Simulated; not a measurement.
# Cu_Ga (−1) in a 54-atom cell of GaN (F-43m), part 2 of 2

Wanted: the geometry of Cu_Ga at charge −1 in GaN (F-43m), and the states that it brings. We take a cell of 54 host atoms with 1 Ga taken out and 1 Cu put in.

Plane-wave PAW DFT, r2SCAN; relaxation and single points of a defect supercell at fixed charge in a uniform background.

So far: The structure; Geometry, r2SCAN.

## (3) Single point on the relaxed structure

Level of this step: plane-wave PAW DFT, r2SCAN; single point of a charged defect supercell on the structure relaxed with r2SCAN; PAW set soft_1.

This run also reports how far each state near the gap is spread, and the spin density at the nuclei.

Contents of qm1_M1.point/input.yaml:

```yaml
crystal:
  checkpoint: "../qm1_M1.relax.run"
  host: checkpoint
total_charge: -1
basis:
  ecutwfc: 500
  xc_grid: 2
hamiltonian:
  xc: r2scan
  pseudopotentials: { kind: paw, paw: { folder: soft_1 } }
kpoints:
  mp_grid: { grid: [2, 2, 2], shift: [0.5, 0.5, 0.5] }
magnetization:
  spin_polarized: true
  initial_magnetization: 1
  spin_locking: { lock_magnetization: hard }
scf:
  occupations: { method: fermi_dirac, width: 0.01 }
  max_iter: 60
output:
  forces: true
  eigenvalues: true
  charged_corrections:
    epsilon: 6.0
    static_epsilon: 10.56
    defect_position: [0.333333, 0.666667, 0.666667]
  eigenstates: { localisation: true }
  populations: true
  efg: {}
checkpoint:
  read: "../qm1_M1.relax.run"
  write: "../qm1_M1.point.run"
  compress: false
  write_wavefunctions: false
  write_every: 100000
```

Command:

```bash
$ dft run input.yaml --threads 4 --pin off --max-ram 15073MiB --backend cpu --events-out ev --progress --plain --runs-dir out
```

Numbers of over 12 decimals in the logs are rounded to 6 here.

What it wrote:

```text
[...]
crystal.checkpoint: the structure is that of <dir>, a `relax` run, at its step 11: its result, under r2scan at a charge of -1 e; 54 atoms read, 1 with a starting moment; crystal.structure_sha256 for this input is
[...]
Crystal: 54 atoms, lattice volume = 614.353 Å³
Basis set: ecut = 500 eV, 15593 PW (Γ), exchange–correlation on 144×144×144 points (8 copies of the dense FFT grid, shifted against one another)
Bands: 301, of which v1, the nominal top of the filled ones, is band 247 counted from 1 (246 counted from 0)
Symmetry: 1 space group operations
[...]
k-points: 4 of 8 (time reversal used)
[...]
Stability of the state it starts from, as read at its close in the collinear treatment: not read, because the mixer in use, unlike msr1, does not test its closes by its own steps (another_mixer); its run was given moments
Starting moments: Σ|m| = 1 μB on 1 of 54 sites; this step starts from the density that it was given
[...]
SCF iter   2: F=-115588.688324 eV  HF=-115588.688324 eV  |F-HF|=3.65e-8  |Δ(HF+E_count)|=   2.95e-8  Δρ=1.69e-6 (↑1.47e-6 ↓1.69e-6)  dr2=3.27e-8  dr2_τ=1.56e-10  dr2_m=2.12e-10  M=1.000 μB ∫|m|=1.134 μB  ethr=9.87e-12  ⟨swp⟩=3.0  Hψ=6384  notcnv=0
SCF 1 converged in 2 iterations: F = -115588.688324 eV  dr2 = 3.27e-8
[...]
this state was not tested for a lower state beside it, because the mixer in use, unlike msr1, does not test its closes by its own steps (another_mixer; see scf.mixing.algorithm and scf.lower_state_search)
SCF converged after 2 iterations
Magnetization: 1.0000 μB (247.0000 up, 246.0000 down)
Absolute magnetization: 1.1325 μB (∫|ρ↑−ρ↓|, with the PAW one-centre terms)
[...]
Per-site moments (μB) at R_I (Å): [(1.7068603235785905e-5, 0.802597), (0.000147422, 0.804466), (6.605698773674138e-6, 0.802834), [... 51 left out ...]
Free energy (F): -115588.688324 eV
[...]
Internal energy: -115588.688310 eV  (E = F + TS)
E sigma→0 (E₀):  -115588.688317 eV
Entropy (-TS):   -0.000014 eV (-0.000 meV/atom)
Fermi energy:    10.592296 (↑ 11.255647, ↓ 10.592296) eV
[...]
--- Forces (eV/Å), atoms counted from 1 ---
  atom   1  Ga     0.00080008    -0.00059160     0.00035064
  atom   2  N      0.00038488     0.00028878     0.00006084
  [... 10 atoms left out ...]
  atom  13  Ga    -0.00017392    -0.00000821    -0.00092617
  [... 4 atoms left out ...]
  atom  18  N      0.00008084     0.00156309    -0.00062072
  [... 2 atoms left out ...]
  atom  21  Ga    -0.00010119    -0.00031566     0.00142898
  [... 1 atom left out ...]
  atom  23  Ga     0.00015904    -0.00017698     0.00026570
  [... 6 atoms left out ...]
  atom  30  N     -0.00055902    -0.00213824    -0.00164201
  [... 3 atoms left out ...]
  atom  34  N     -0.00015043     0.00066696    -0.00184330
  atom  35  Cu    -0.00245607    -0.00148834     0.00132058
  atom  36  N      0.00227611    -0.00012567     0.00008046
  [... 14 atoms left out ...]
  atom  51  Ga    -0.00120585     0.00056659     0.00041133
  [... 1 atom left out ...]
  atom  53  Ga     0.00028405     0.00023753     0.00162617
  [... 1 atom left out ...]
  max |Σ_I F_I| component: 6.85e-3 eV/Å
--- PAW observables at the nuclei: V_zz in 10²¹ V/m², potentials from the cell's mean, atoms counted from 1 ---
  [... 24 lines on atoms farther from the defect left out ...]
  atom  13  Ga V_zz =    -1.720287   η = 0.3618   by run symmetry: allowed
            electrostatic potential = -4135.140930 V   contact ρ = 191345.961125 e/Å³   contact ρ_s (e/Å³): all electrons -0.178779, valence -0.178023
  [... 8 lines on atoms farther from the defect left out ...]
  atom  18  N  V_zz =    +0.875236   η = 0.5626   by run symmetry: allowed
[...]
atom  21  Ga V_zz =    -2.741929   η = 0.2562   by run symmetry: allowed
[...]
atom  23  Ga V_zz =    -3.269402   η = 0.3021   by run symmetry: allowed
[...]
atom  30  N  V_zz =    -2.528592   η = 0.2688   by run symmetry: allowed
[...]
atom  34  N  V_zz =    -1.652909   η = 0.5935   by run symmetry: allowed
[...]
atom  35  Cu V_zz =   -17.364414   η = 0.8717   by run symmetry: allowed
[...]
atom  36  N  V_zz =    -2.339429   η = 0.3199   by run symmetry: allowed
[...]
atom  51  Ga V_zz =    -2.240957   η = 0.1996   by run symmetry: allowed
[...]
atom  53  Ga V_zz =    -2.874329   η = 0.0831   by run symmetry: allowed
[...]
--- Charged-cell corrections in eV (Makov–Payne, q = -1.000 e, ε = 6.000 of the electrons, 10.560 with the ions) ---
[...]
E_corr1          = +0.407697  (monopole, q²α_M/2εL)
  F Makov-Payne    = n/a  (the rows are of the electrons' constant alone; dft place-levels tells what screens the charge)
[...]
--- Band table (eV; the first three rows and the last of 8) ---
[...]
[... further k-points left out ...]
--- Löwdin populations: 54 sites ---
  site symbol       q [e]    m [muB]
     0     Ga     12.1776     0.0000
     1      N      5.8145     0.0002
  [... 10 atoms left out ...]
    12     Ga     12.1952    -0.0042
  [... 4 atoms left out ...]
    17      N      5.8518     0.2221
  [... 2 atoms left out ...]
    20     Ga     12.1939    -0.0045
  [... 1 atom left out ...]
    22     Ga     12.1950    -0.0021
  [... 6 atoms left out ...]
    29      N      5.9240     0.0435
  [... 3 atoms left out ...]
    33      N      5.8914     0.1271
    34     Cu     17.8480     0.4967
    35      N      5.9185     0.0561
  [... 14 atoms left out ...]
    50     Ga     12.1978    -0.0011
  [... 1 atom left out ...]
    52     Ga     12.1975     0.0003
  [... 1 atom left out ...]
  spilling = 0.001919 (of n_electrons = 493.000000)
```

Wall time 2 min (4 threads of Arm Neoverse V2, shared host); peak memory 5 GiB; 7.6 min of CPU time.

From eigenstates.tsv, first k-point; energies on the run's zero. The participation number counts the atoms that a state is spread over, of 54; bands count from 0.

```
spin  band  energy (eV)  occupation  participation  largest share on  share
down   240        9.016        1.00           11.4              Cu35   0.25
down   241        9.170        1.00           13.5              Cu35   0.24
down   242        9.225        1.00           31.3              Cu35   0.06
down   243        9.271        1.00            9.6              Cu35   0.29
down   244       10.257        1.00            3.5              Cu35   0.49
down   245       10.511        1.00            4.1              Cu35   0.44
down   246       10.887        0.00            3.2              Cu35   0.52
down   247       12.311        0.00           52.9               N38   0.02
down   248       14.062        0.00           52.6              Ga37   0.03
down   249       14.116        0.00           49.3              Ga11   0.03
down   250       14.121        0.00           48.5              Ga15   0.03
  up   241        8.978        1.00           10.6              Cu35   0.27
  up   242        9.136        1.00           28.4              Cu35   0.06
  up   243        9.184        1.00           29.8               N38   0.05
  up   244        9.728        1.00            8.2              Cu35   0.25
  up   245        9.995        1.00            4.9              Cu35   0.39
  up   246       10.215        1.00            5.1              Cu35   0.35
  up   247       12.296        0.00           52.9               N38   0.02
  up   248       14.053        0.00           52.7              Ga37   0.03
  up   249       14.107        0.00           49.8               Ga7   0.03
  up   250       14.113        0.00           48.5              Ga39   0.03
  up   251       14.121        0.00           49.4              Ga15   0.03
```

Under r2SCAN at the first k-point of a 2×2×2 shifted mesh, the highest filled state is spin down, spread over 4 of 54 atoms, and the lowest empty one, 0.38 eV above it, is spin down, spread over 3 of 54 atoms.

Valence electrons by atom (Löwdin), nearest atoms first, with the excess over far atoms of the same element, which can also hold differences between inequivalent host sites (the log counts sites from 0):

```csv
atom,distance from the centre (Å),electrons,excess
Cu35,0.02,17.848,-
N18,1.99,5.852,0.035
N34,2.00,5.891,0.074
N36,2.01,5.919,0.102
N30,2.03,5.924,0.107
Ga51,3.15,12.198,0.020
Ga53,3.15,12.197,0.019
Ga23,3.15,12.195,0.017
```

The largest moments in the atoms' spheres: Cu35 0.53, N18 0.14, N34 0.08, N36 0.04, N30 0.03, N50 0.02 μB.

Isotropic hyperfine couplings from the contact spin densities (Fermi contact term with core polarisation, no dipolar part), the largest:

```
atom  isotope  distance from the centre (Å)  contact spin density (e/Å³)  A (MHz)
Cu35     63Cu                          0.02                       -0.804   -141.3
 Ga5     69Ga                          3.17                       -0.243    -38.7
Ga17     69Ga                          3.17                       -0.193    -30.8
Ga13     69Ga                          3.16                       -0.179    -28.5
Ga21     69Ga                          3.16                       -0.155    -24.7
 N18      14N                          1.99                        0.476     22.8
Ga33     69Ga                          3.18                       -0.126    -20.0
 N34      14N                          2.00                        0.253     12.1
Ga23     69Ga                          3.15                      -0.0715    -11.4
Ga53     69Ga                          3.15                       0.0539      8.6
```

From the caveats of place-levels on the r2SCAN run of this state at a 2×2×2 shifted mesh, each cut to its opening words:

- charge −1 (1 μB): its alignment with the host at atomic sites is doubtful: the mean over the far sites moves by +0.1186 eV from their farther parts to their nearer, more than [...]
- charge −1 (1 μB): flagged: stability check not made

## (4) Outcome

* charge: −1
* total moment: 1.00 μB, locked in the input
* energy gained in the first finished relaxation of this state as set up: 1.56 eV, from the randomly displaced start
* largest displacement from the ideal sites: 0.07 Å
* neighbours of Cu35: N 1.97, N 2.00, N 2.02, N 2.03, Ga 3.15, Ga 3.15, Ga 3.16, Ga 3.16, Ga 3.16, Ga 3.16, Ga 3.16, Ga 3.17, Ga 3.17, Ga 3.17 Å
* correction by place-levels, image charge and alignment (r2SCAN): 0.22 eV
* move of Cu35 off its site: 0.02 Å
* highest filled state at the first k-point: spin down, spread over 4 of 54 atoms
* lowest empty state at the first k-point: 0.38 eV above it, spin down, spread over 3 of 54 atoms
* largest moment in an atom's sphere: 0.53 μB on Cu35
* largest contact hyperfine coupling: -141 MHz (63Cu, Cu35)

In words: At charge −1 the cell relaxes by 1.56 eV from its start (a figure that depends in part on that start) in its first finished relaxation; after the last one (r2SCAN) atoms stand up to 0.07 Å from the ideal sites; at the first k-point the highest filled state is spread over 4 of 54 atoms and the lowest empty one lies 0.38 eV above it. place-levels (r2SCAN) holds charge −1 at 1 μB, and puts (0/−1) at 1.04 eV and (−1/−2) at 2.17 eV (with band filling) above the valence top, with a gap of 2.17 eV. The energy fell by 1.556 eV from the randomly displaced start; against the sites as typed, N30 ends farthest off, by 0.07 Å, once the mean shift is taken out. Against a neutral run at the same places, place-levels reads the difference in charge as narrow (1.35 Å where it is widest against the cell, wide from 1.35 Å); the carrier so read can be that of either run. Limits: r2SCAN makes the gap too small and tends to spread out bound carriers.

[Logs are printed without paths, hosts, clocks, repeated set-up lines and the standing remarks that a program may print on its own settings, such as how far it seeks lower states.]

[Hosts, paths, dates, database ids (printed as entryN), source tags and the programs' standing remarks are cut or masked in the printed files.]

[A defect's name tells the site on which it was built; relaxed atoms can leave that site.]

[For some hosts the program warned that the k-mesh of the response run may be too coarse for force constants and the static dielectric constant; such warnings are not shown here.]
